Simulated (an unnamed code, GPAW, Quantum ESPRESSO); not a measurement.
# Bands by layer and vacuum level of monolayer H-TaS2, part 8 of 8

How far below the vacuum do the levels of monolayer H-TaS2 lie, and where along the normal do they sit? The plain 1×1 cell leaves out the charge-density wave that the real sheet forms. Spin–orbit coupling is left out of the bands unless a step names it.

unnamed code, Quantum ESPRESSO 7.5 and GPAW 26.7.0; DFT, LDA, plane-wave PAW, default files, scalar-relativistic (the session's first sound run).

So far, work function, upper face (eV): step 3 (relaxing the atoms, LDA) 6.22; step 4 (bands by layer, LDA) 6.22; step 6 (Quantum ESPRESSO: planar potential) 6.23; step 9 (the same cell in GPAW, LDA, GPAW) 6.23.

## (10) GPAW with atomic orbitals

This step: DFT, LDA, PAW datasets of GPAW, numerical atomic orbitals (LCAO), scalar-relativistic (GPAW 26.7.0).

An atomic-orbital basis pays off in large cells; this run shows what it costs in accuracy.

run.py reads:

```python
import json
import numpy as np
from ase import Atoms
from ase.parallel import paropen
from gpaw import GPAW, PW, FermiDirac, Mixer, MixerDif, setup_paths

atoms = Atoms(['S', 'Ta', 'S'],
              cell=[[3.337626, 0.0, 0.0], [-1.668813, 2.890469, 0.0], [0.0, 0.0, 18.101413]],
              scaled_positions=[[-0.0, -0.0, 0.584165], [0.333333, 0.666667, 0.500017], [-0.0, -0.0, 0.415863]],
              pbc=(True, True, True),
              magmoms=[0.0, -0.6, 0.0])
params = dict(mode='lcao',
              xc='LDA',
              kpts={'size': (12, 12, 1), 'gamma': True},
              occupations=FermiDirac(0.05),
              nbands=-8,
              maxiter=200,
              txt='gs.txt',
              basis='dzp',
              h=0.2,
              mixer=MixerDif(0.05, 8, 80))
atoms.calc = calc = GPAW(**params)
atoms.get_potential_energy()
ef = calc.get_fermi_level()
nk, ns = len(calc.get_ibz_k_points()), calc.get_number_of_spins()
out = dict(free=atoms.get_potential_energy(force_consistent=True), ef=ef, nel=calc.get_number_of_electrons(), cell=atoms.cell[:], frac=atoms.get_scaled_positions(wrap=False),
           eig=[[calc.get_eigenvalues(k, s) for k in range(nk)] for s in range(ns)], forces=atoms.get_forces(apply_constraint=False), moments=atoms.get_magnetic_moments())
out['v'] = calc.get_electrostatic_potential().mean(axis=(0, 1))
out['site_potential'] = calc.get_atomic_electrostatic_potentials()
dos = calc.dos(shift_fermi_level=False)
e = ef + np.arange(-30, 12, 0.05)
out['e'], out['dos'] = e - ef, dos.raw_dos(e, width=0.15)
kpts = [[0.333333, 0.333333, 0.0], [0.316667, 0.316667, 0.0], [0.3, 0.3, 0.0], [0.283333, 0.283333, 0.0], ..., [0.35, 0.3, 0.0]]  # list cut here
bands = calc.fixed_density(kpts=kpts, symmetry='off', txt='bands.txt')
out['band_e'] = [[bands.get_eigenvalues(k, s) for k in range(len(kpts))] for s in range(ns)]
bands.write('bands.gpw', mode='all')
with paropen('out.json', 'w') as f:
    json.dump(out, f, default=lambda a: a.tolist())
```

The run is started by

```
> OMP_NUM_THREADS=1 mpirun -n 8 gpaw python run.py > run.log
```

Numbers of over 12 decimals in the logs are rounded to 6 here.

What it wrote:

```text
__  _  _
 | _ |_)|_||  |
 |__||  | ||/\| - 26.7.0

units:  Angstrom and eV
cores:  8
OpenMP: True

Versions:

Paths:

Git-hashes:

OMP_NUM_THREADS: 1

Environment variables:
  GPAW_CPUPY:          False
  GPAW_DEBUG:          False
  GPAW_MPI_BACKEND:    cgpaw
  GPAW_MPI_OPTIONS:    None
  GPAW_NO_C_EXTENSION: False
  GPAW_NO_GPU_MPI:     False
  GPAW_TRACE:          False
  GPAW_USE_GPUS:       False

Input parameters:
  mode=LCAO(),
  basis={'default': 'dzp'},
  h=0.2,
  kpts=MonkhorstPack(size=(12, 12, 1), gamma=True),
  maxiter=200,
  mixer=Pulay(name='pulay', nmaxold=8, beta=0.05, weight=80, sigma=0.015, g_ss=None),
  nbands=-8,
  occupations=Occupations(name='fermi-dirac', width=0.05, fixmagmom=False),
  xc=XC(name='LDA')

       S
         Ta

       S

Atoms  # Å, Bohr magnetons
|   | symbol |         x |        y |         z |    initial magnetic moments |
|---|--------|-----------|----------|-----------|-----------------------------|
| 0 |      S |  0.000000 | 0.000000 | 10.574212 | ( 0.0000,  0.0000,  0.0000) |
| 1 |     Ta | -0.000002 | 1.926980 |  9.051014 | ( 0.0000,  0.0000, -0.6000) |
| 2 |      S |  0.000000 | 0.000000 |  7.527708 | ( 0.0000,  0.0000,  0.0000) |

Unit cell  # Å
| periodic |         x |        y |         z |   lengths |     angles |
|----------|-----------|----------|-----------|-----------|------------|
|      yes |  3.337626 | 0.000000 |  0.000000 |  3.337626 |  90.000000 |
|      yes | -1.668813 | 2.890469 |  0.000000 |  3.337626 |  90.000000 |
|      yes |  0.000000 | 0.000000 | 18.101413 | 18.101413 | 119.999999 |

Number of symmetries: 1
Symmetry operations  # r_c * U_cc + t_c -> r_c
|   | kind |            matrix            |
|---|------|------------------------------|
| 0 |  E   |  1, 0, 0,  0, 1, 0,  0, 0, 1 |

BZ-sampling:
  Number of BZ points: 144
  Number of IBZ points: 74

  Monkhorst-Pack size: [12, 12, 1]
  Monkhorst-Pack shift: [0.041667, 0.041667, 0.0]

K-points  # in reciprocal-cell coordinates
|     |                                coordinates |     weight |
|-----|--------------------------------------------|------------|
|   0 | ( -0.00000000,  -0.00000000,   0.00000000) | 0.00694444 |
|   1 | ( -0.00000000,   0.08333333,   0.00000000) | 0.01388889 |
|   2 | ( -0.00000000,   0.16666667,   0.00000000) | 0.01388889 |
|   3 | ( -0.00000000,   0.25000000,   0.00000000) | 0.01388889 |
|   4 | ( -0.00000000,   0.33333333,   0.00000000) | 0.01388889 |
|   5 | ( -0.00000000,   0.41666667,   0.00000000) | 0.01388889 |
|   6 | ( -0.00000000,   0.50000000,   0.00000000) | 0.00694444 |
|   7 | (  0.08333333,  -0.41666667,   0.00000000) | 0.01388889 |
|   8 | (  0.08333333,  -0.33333333,   0.00000000) | 0.01388889 |
|   9 | (  0.08333333,  -0.25000000,   0.00000000) | 0.01388889 |
| ... |                                            |            |
[...]
basis functions: 55
Spin-components: 2 (collinear spins)
Bands:           21
Projectors:      16
Spin-degeneracy: 1
Datatype:        <class 'complex'>

  Storage: CPU
  Wave functions: 2_735_040 bytes (341_880 per core)

Parallelization:
  kpt:    8
  domain: 1
  band:   1

Density:
  Valence electrons: 25.0
  Components: 2
  Grid points: [16 16 92]
  Charge: 0.0  # |e|

Potential:
  Grid points: [16 16 92]

species:
  S:
    name:    Sulfur
    Z:       16.0
    valence: 6
    core:    10
    charge:  0.0  # [|e|]
    file:    S.LDA.gz
    compensation charges:
      type: gauss
      rc: 0.24  # [Å]
      lmax: 2
    cutoffs:
      filter: 1.77  # [Å]
      core: 1.66  # [Å]
    projectors
    | kind |    occ | energy [eV] | rcut [Å] |
    |------|--------|-------------|----------|
    |   3s |  2.000 |     -17.278 |    0.974 |
    |   3p |  4.000 |      -7.106 |    0.979 |
    |    s |        |       9.933 |    0.974 |
    |    p |        |      20.105 |    0.979 |
    |    d |        |       0.000 |    0.900 |

    LCAO basis set for S:
      Name: dzp
      File: S.dzp.basis.gz
      Number of radial functions: 5
      Number of spherical harmonics: 13
        l=0, rc=5.5156 Bohr: 3s-sz confined orbital
        l=1, rc=6.9375 Bohr: 3p-sz confined orbital
        l=0, rc=3.0469 Bohr: 3s-dz split-valence wave
        l=1, rc=3.9375 Bohr: 3p-dz split-valence wave
        l=2, rc=6.9375 Bohr: d-type Gaussian polarization
      Number of RI-basis functions 0

  Ta:
    name:    Tantalum
    Z:       73.0
    valence: 13
    core:    60
    charge:  0.0  # [|e|]
    file:    Ta.LDA.gz
    compensation charges:
      type: gauss
      rc: 0.42  # [Å]
      lmax: 2
    cutoffs:
      filter: 2.36  # [Å]
      core: 3.45  # [Å]
    projectors
    | kind |    occ | energy [eV] | rcut [Å] |
    |------|--------|-------------|----------|
    |   5s |  2.000 |     -72.979 |    1.365 |
    |   6s |  2.000 |      -5.599 |    1.365 |
    |   5p |  6.000 |     -39.590 |    1.349 |
    |   6p |  0.000 |      -1.483 |    1.349 |
    |   5d |  3.000 |      -3.794 |    1.307 |
    |    d |        |      23.417 |    1.307 |

    LCAO basis set for Ta:
      Name: dzp
      File: Ta.dzp.basis.gz
      Number of radial functions: 11
      Number of spherical harmonics: 29
        l=0, rc=3.4531 Bohr: 5s-sz confined orbital
[...]
File: S.dzp.basis.gz
      Number of radial functions: 5
      Number of spherical harmonics: 13
        l=0, rc=5.5156 Bohr: 3s-sz confined orbital
        l=1, rc=6.9375 Bohr: 3p-sz confined orbital
        l=0, rc=3.0469 Bohr: 3s-dz split-valence wave
        l=1, rc=3.9375 Bohr: 3p-dz split-valence wave
        l=2, rc=6.9375 Bohr: d-type Gaussian polarization
      Number of RI-basis functions 0

  Ta:
    name:    Tantalum
    Z:       73.0
    valence: 13
    core:    60
    charge:  0.0  # [|e|]
    file:    Ta.LDA.gz
    compensation charges:
      type: gauss
      rc: 0.42  # [Å]
      lmax: 2
    cutoffs:
      filter: 2.36  # [Å]
      core: 3.45  # [Å]
    projectors
    | kind |    occ | energy [eV] | rcut [Å] |
    |------|--------|-------------|----------|
    |   5s |  2.000 |     -72.979 |    1.365 |
    |   6s |  2.000 |      -5.599 |    1.365 |
    |   5p |  6.000 |     -39.590 |    1.349 |
    |   6p |  0.000 |      -1.483 |    1.349 |
    |   5d |  3.000 |      -3.794 |    1.307 |
    |    d |        |      23.417 |    1.307 |

    LCAO basis set for Ta:
      Name: dzp
      File: Ta.dzp.basis.gz
      Number of radial functions: 11
      Number of spherical harmonics: 29
        l=0, rc=3.4531 Bohr: 5s-sz confined orbital
        l=0, rc=9.2500 Bohr: 6s-sz confined orbital
        l=1, rc=4.1562 Bohr: 5p-sz confined orbital
        l=1, rc=13.0938 Bohr: 6p-sz confined orbital
        l=2, rc=7.7188 Bohr: 5d-sz confined orbital
        l=0, rc=2.2031 Bohr: 5s-dz split-valence wave
        l=0, rc=5.5781 Bohr: 6s-dz split-valence wave
        l=1, rc=2.6094 Bohr: 5p-dz split-valence wave
        l=1, rc=8.1250 Bohr: 6p-dz split-valence wave
        l=2, rc=4.5156 Bohr: 5d-dz split-valence wave
        l=1, rc=9.2500 Bohr: p-type Gaussian polarization
      Number of RI-basis functions 0

Reference energy: -445571.487469  # eV

eigensolver:
  <gpaw.new.lcao.eigensolver.LCAOEigensolver object at 0x6841679c770>
density mixing:
  Pulay-Mixer
  Linear mixing parameters: 0.05
  Old densities: 8
  Fourier metric: weight=80, sigma=0.015

occupation numbers:
  Fermi-Dirac:
    width: 0.0500  # eV

FastPoissonSolver using
    Stencil: 8*3+1=25 point O(h^6) finite-difference Laplacian
    FFT axes: [np.int64(0), np.int64(1), np.int64(2)]
    FST axes: []

xc functional:
  name: None
interpolation: tri-quintic # 5. degree polynomial

convergence criteria:
- Maximum [total energy] change in last 3 cyles: 0.0005 eV / valence electron
- Maximum integral of absolute [dens]ity change: 0.0001 electrons / valence electron
- Maximum integral of absolute [eigenst]ate change: 4e-08 eV^2 / valence electron
maximum number of iterations: 200

SCF iterations
|iter     |      energy | eigst |  dens |  magmom |
|---------|-------------|-------|-------|---------|
|iter:   1|  -22.764733 |      c|       |  -0.5938|
|iter:   2|  -22.740788 |      c| -1.19 |  -0.5761|
|iter:   3|  -22.634866 |      c| -1.22 |  -0.3953|
|iter:   4|  -22.633716 |      c| -1.55 |  -0.2849|
|iter:   5|  -22.653277 |      c| -1.83 |  -0.2866|
|iter:   6|  -22.635749 |      c| -1.69 |  -0.1759|
|iter:   7|  -22.632323 |      c| -2.10 |  -0.1580|
|iter:   8|  -22.632908c|      c| -2.41 |  -0.1240|
|iter:   9|  -22.633022c|      c| -2.55 |  -0.1158|
|iter:  10|  -22.633432c|      c| -2.58 |  -0.0757|
|iter:  11|  -22.633629c|      c| -2.83 |  -0.0485|
|iter:  12|  -22.633764c|      c| -2.98 |  -0.0248|
|iter:  13|  -22.633766c|      c| -3.00 |  -0.0036|
|iter:  14|  -22.633766c|      c| -3.93 |  -0.0037|
|iter:  15|  -22.633767c|      c| -3.95 |  -0.0021|
|iter:  16|  -22.633767c|      c| -4.12c|  -0.0020|

Converged in 16 steps
Energy contributions relative to reference atoms: (reference = -445571.487469)

Energy contributions:
  Kinetic:          24.149055
  Coulomb:         -25.385606
  Zero:              0.082065
  External:          0.000000
  Xc:              -21.469374
  Entropy:          -0.019814
  Spinorbit:         0.000000
  ----------------------------
  Free energy:     -22.643674
  Extrapolated:    -22.633767

dipole moment: (-13.809964, -16.704169, 0.000021)  # |e|*Ang

Total magnetic moment: (0.000000, 0.000000, -0.001998)

Local magnetic moments
|        x |        y |         z |
|----------|----------|-----------|
| 0.000000 | 0.000000 | -0.000165 |  # S    0
| 0.000000 | 0.000000 | -0.000740 |  # Ta   1
| 0.000000 | 0.000000 | -0.000165 |  # S    2

Fermi level: -1.937
Eigenvalues  # (at kpt = [-0.000, -0.000, 0.000])
| band index |      eig [eV] | occ [0-1] |      eig [eV] | occ [0-1] |
|------------|---------------|-----------|---------------|-----------|
|          0 |       -69.680 |     1.000 |       -69.681 |     1.000 |
|        ... |               |           |               |           |
|          4 |       -16.022 |     1.000 |       -16.023 |     1.000 |
|          5 |       -14.276 |     1.000 |       -14.276 |     1.000 |
|          6 |        -7.499 |     1.000 |        -7.499 |     1.000 |
|          7 |        -4.592 |     1.000 |        -4.592 |     1.000 |
|          8 |        -4.592 |     1.000 |        -4.592 |     1.000 |
|          9 |        -3.320 |     1.000 |        -3.320 |     1.000 |
|         10 |        -3.320 |     1.000 |        -3.320 |     1.000 |
|         11 |        -3.236 |     1.000 |        -3.236 |     1.000 |
|         12 |        -0.651 |     0.000 |        -0.652 |     0.000 |
[...]
|         16 |         1.649 |     0.000 |         1.648 |     0.000 |
|         17 |         3.191 |     0.000 |         3.190 |     0.000 |
|         18 |         5.609 |     0.000 |         5.609 |     0.000 |
|         19 |         6.627 |     0.000 |         6.626 |     0.000 |
|         20 |         9.064 |     0.000 |         9.063 |     0.000 |

No gap
No difference between direct/indirect transitions

Forces  # eV/Ang
|        x |        y |        z |
|----------|----------|----------|
|  0.00022 | -0.00013 |  0.37396 |  # S    0
| -0.00044 |  0.00025 | -0.00114 |  # Ta   1
|  0.00022 | -0.00013 | -0.36800 |  # S    2

```

Numbers from this step:

| Property | Result |
| --- | --- |
| free energy | -22.64 eV |
| Fermi energy | -1.937 eV |
| site moments | 0, -0.001, 0 μB |
| absolute magnetization | 0 μB |
| work function, upper face | 6.260 eV |
| work function, lower face | 6.260 eV |
| DOS at the Fermi level | 2.429 states/eV/cell |

A(k,E), total, spin up over k along the path and E. Zero: Fermi level.

Ten even steps from '0' (0.01 eV⁻¹) to '9' (3.84 eV⁻¹), each cell a mean:
```
410000000000000000000000000014
000000000000000000000000000000
000000000034443100000000000000
310000002420001320000000000023
134100132000000023100000013421
000344310000000001332344431000
000001233310001110012210000000
001344211245554334444344221000
443100000148985300145666743444
000002444552014466410000031000
221143248855555763431000003122
236854452145454123124444445732
454111411310001311410011111244
543457123000000033168544444445
100242430000000002422444421001
666313442000000013310000024456
334431002431012431143000002543
000000000013432000001444442000
000000000000000000000000000000
000000000000000000000000000000
000000000000000000000000000000
000000000000000000000000000000
```
Columns: k along the path (Å⁻¹) from 0 to 2.97; rows upwards: E (eV) from -7.7 to 2.34.

Peaks of A(k,E) at the labelled points: for each region the eleven nearest the zero at most, each over 6 % of that point's highest, and the highest may be left out; weight and spread sum the levels within three half widths or 0.3 eV, so near peaks share levels. Peaks of the spectral function, the first 40 of 53 rows:

| point | weight on | E (eV) | A (1/eV) | weight near the peak | rms spread of levels (eV) |
| --- | --- | --- | --- | --- | --- |
| K | total | -5.04 | 8.508 | 2 | 0 |
| K | total | -4.74 | 8.532 | 2 | 0 |
| K | total | -3.94 | 8.243 | 2 | 0 |
| K | total | -3.46 | 8.27 | 2 | 0 |
| K | total | -2.66 | 8.136 | 2 | 0 |
| K | total | -1.56 | 8.015 | 2 | 0 |
| K | total | 0.66 | 7.999 | 2 | 0 |
| K | total | 2.28 | 7.939 | 2 | 0 |
| K | top | -5.04 | 2.319 | 0.539 | 0 |
| K | top | -4.74 | 2.657 | 0.629 | 0 |
| K | top | -3.94 | 2.376 | 0.575 | 0 |
| K | top | -3.46 | 2.425 | 0.585 | 0 |
| K | top | -2.66 | 3.224 | 0.797 | 0 |
| K | top | -1.56 | 2.548 | 0.636 | 0 |
| K | top | 0.66 | 0.999 | 0.249 | 0 |
| K | top | 2.28 | 0.574 | 0.144 | 0 |
| K | middle | -5.04 | 1.179 | 0.283 | 0 |
| K | middle | -4.74 | 0.766 | 0.169 | 0 |
| K | middle | -3.94 | 1.531 | 0.369 | 0 |
| K | middle | -3.46 | 2.374 | 0.588 | 0 |
| K | middle | -1.56 | 1.12 | 0.278 | 0 |
| K | middle | 0.66 | 4.867 | 1.22 | 0 |
| K | middle | 2.28 | 4.798 | 1.21 | 0 |
| Γ | total | -5.56 | 7.976 | 2 | 0 |
| Γ | total | -2.66 | 15.96 | 4 | 0 |
| Γ | total | -1.38 | 19.91 | 6 | 0.04 |
| Γ | total | 1.28 | 7.993 | 2 | 0 |
| Γ | top | -5.56 | 2.064 | 0.518 | 0 |
| Γ | top | -2.66 | 2.771 | 0.692 | 0 |
| Γ | top | -1.36 | 5.552 | 1.711 | 0.041 |
| Γ | top | 1.28 | 2.008 | 0.502 | 0 |
| Γ | middle | -5.56 | 3.027 | 0.76 | 0 |
| Γ | middle | -2.66 | 6.514 | 1.639 | 0 |
| Γ | middle | -1.38 | 2.796 | 0.782 | 0.035 |
| Γ | middle | 1.28 | 1.504 | 0.375 | 0 |
| M | total | -5.8 | 7.978 | 2 | 0 |
| M | total | -4.34 | 8.11 | 2 | 0 |
| M | total | -3.8 | 8.195 | 2 | 0 |
| M | total | -3.02 | 8.116 | 2 | 0 |
| M | total | -1.32 | 15.79 | 4 | 0.008 |

From the Fermi level. The planar mean, electrostatic potential by z:

| z (Å) | planar mean, electrostatic potential (eV) |
| --- | --- |
| 0.0 | 6.26 |
| 0.5 | 6.26 |
| 1.0 | 6.26 |
| 1.5 | 6.26 |
| 2.0 | 6.26 |
| 2.5 | 6.26 |
| 3.0 | 6.26 |
| 3.5 | 6.26 |
| 4.0 | 6.26 |
| 4.5 | 6.26 |
| 5.0 | 6.25 |
| 5.5 | 6.21 |
| 6.0 | 5.94 |
| 6.5 | 4.45 |
| 7.0 | -2.21 |
| 7.5 | -16.1 |
| 8.0 | -7.46 |
| 8.5 | -9.88 |
| 9.0 | -20.1 |
| 9.5 | -12.3 |
| 10.0 | -6.37 |
| 10.5 | -15.9 |
| 11.0 | -4.94 |
| 11.5 | 3.74 |
| 12.0 | 5.79 |
| 12.5 | 6.19 |
| 13.0 | 6.25 |
| 13.5 | 6.26 |
| 14.0 | 6.26 |
| 14.5 | 6.26 |
| 15.0 | 6.26 |
| 15.5 | 6.26 |
| 16.0 | 6.26 |
| 16.5 | 6.26 |
| 17.0 | 6.26 |
| 17.5 | 6.26 |
| 18.0 | 6.26 |

The DOS has structure finer than the step of the table below, so its rows give means over 1 eV, whole bins alone (the curve runs from -15.3 to 7.95 eV). Peaks (eV: height): -11.9: 4.57, -3.9: 4.03, -2.9: 5.10, -2.4: 3.06, -1.2: 3.53, 3.4: 5.92, 4.5: 3.11.

DOS against E, zero at the Fermi level; means over each step:

E (eV), DOS (states/eV/cell) and a bar:
```
      -14       0.32 ###
      -13       0.93 ##########
      -12       2.74 #############################
      -11       0.00 
      -10       0.00 
       -9       0.00 
       -8       0.00 
       -7       0.00 
       -6       0.37 ####
       -5       2.12 #######################
       -4       2.69 #############################
       -3       2.59 ############################
       -2       2.16 #######################
       -1       2.08 ######################
        0       1.66 ##################
        1       0.33 ###
        2       0.04 
        3       2.62 ############################
        4       2.81 ##############################
        5       1.94 #####################
        6       1.14 ############
        7       0.99 ###########
```

Levels are drawn here with a half width of 0.08 eV, so heights of A(k,E) don't compare between steps with other widths.

## (11) Cross-check between programs

Same cell, functional and SCF mesh; potentials, basis and cutoffs are each program's own. Levels count from each run's own zero. The LCAO run uses a double-zeta polarised basis, which isn't converged: its levels can miss those of plane waves by tenths of an eV or more, filled ones included.

| quantity | unnamed code | QE | GPAW | GPAW LCAO |
| --- | --- | --- | --- | --- |
| work function, upper face (eV) | 6.22 | 6.23 | 6.23 | 6.26 |
| level at K (eV) | -1.57 | -1.57 | -1.56 | -1.55 |
| level at K (eV) | -1.57 | -1.57 | -1.56 | -1.55 |
| level at K (eV) | 0.67 | 0.67 | 0.66 | 0.66 |
| level at K (eV) | 0.67 | 0.67 | 0.66 | 0.66 |
| level at Γ (eV) | -1.35 | -1.36 | -1.35 | -1.38 |
| level at Γ (eV) | -1.35 | -1.36 | -1.35 | -1.38 |
| level at Γ (eV) | 1.17 | 1.17 | 1.17 | 1.28 |
| level at Γ (eV) | 1.17 | 1.17 | 1.17 | 1.28 |
| level at M (eV) | -1.29 | -1.29 | -1.29 | -1.31 |
| level at M (eV) | -1.29 | -1.29 | -1.29 | -1.31 |
| level at M (eV) | -0.22 | -0.22 | -0.21 | -0.21 |
| level at M (eV) | -0.22 | -0.22 | -0.21 | -0.21 |

## (12) Outcome

| Quantity | Value |
| --- | --- |
| work function | 6.22 eV |

The Fermi level of monolayer H-TaS2 lies 6.22 eV below the vacuum. At 21.2 eV the valence spectrum has its highest listed peaks within 10.5 eV at 0.2 eV (Ta 5d), 1.4 eV (S 3p), 2.8 eV (Ta 5d), 3.9 eV (Ta 5d) and 4.9 eV (Ta 5d). At 1486.7 eV the valence spectrum has its highest listed peaks within 13 eV at 0.2 eV (Ta 5d), 2.8 eV (Ta 5d), 3.9 eV (Ta 5d), 4.9 eV (Ta 5d) and 12.1 eV (S 3s). The shell named is the one with most of the intensity, cross sections included, not always the one with most states there. In the main run, from 1486.7 eV towards hard X-rays the S 3s share grows by 10 points, as its cross section falls more slowly with photon energy than those of the shells it gains on. The plane-wave programs agree on the work function, upper face to 0.01 eV. Over the 12 levels in this table, those of QE differ from the unnamed code's by 0.003 eV on average and 0.004 eV at most, matching each to the nearest level within 0.3 eV. Over the 12 levels in this table, those of GPAW differ from the unnamed code's by 0.003 eV on average and 0.006 eV at most, matching each to the nearest level within 0.3 eV. Over the 12 levels in this table, those of GPAW LCAO differ from the unnamed code's by 0.031 eV on average and 0.115 eV at most, matching each to the nearest level within 0.3 eV. The structure comes from a computed Materials Project entry, not from a measurement. This material forms a charge-density wave below an ordering temperature, which the 1×1 cell can't hold. The in-plane lattice is the parent's, not this functional's own. Small or evenly spaced maxima in the DOS and spectra can be ripples of the k-mesh. Spin–orbit coupling is left out, which matters for the heavy atoms here.

[Logs are printed without paths, hosts, clocks, repeated set-up lines and the standing remarks that a program may print on its own settings, such as how far it seeks lower states.]

[Hosts, paths, dates, database ids (printed as entryN), source tags and the programs' standing remarks are cut or masked in the printed files.]

[Maps of the electrostatic potential energy from the unnamed code leave out the sawtooth potential of an applied field or a dipole correction, so their vacuum need not be flat; work functions include it.]
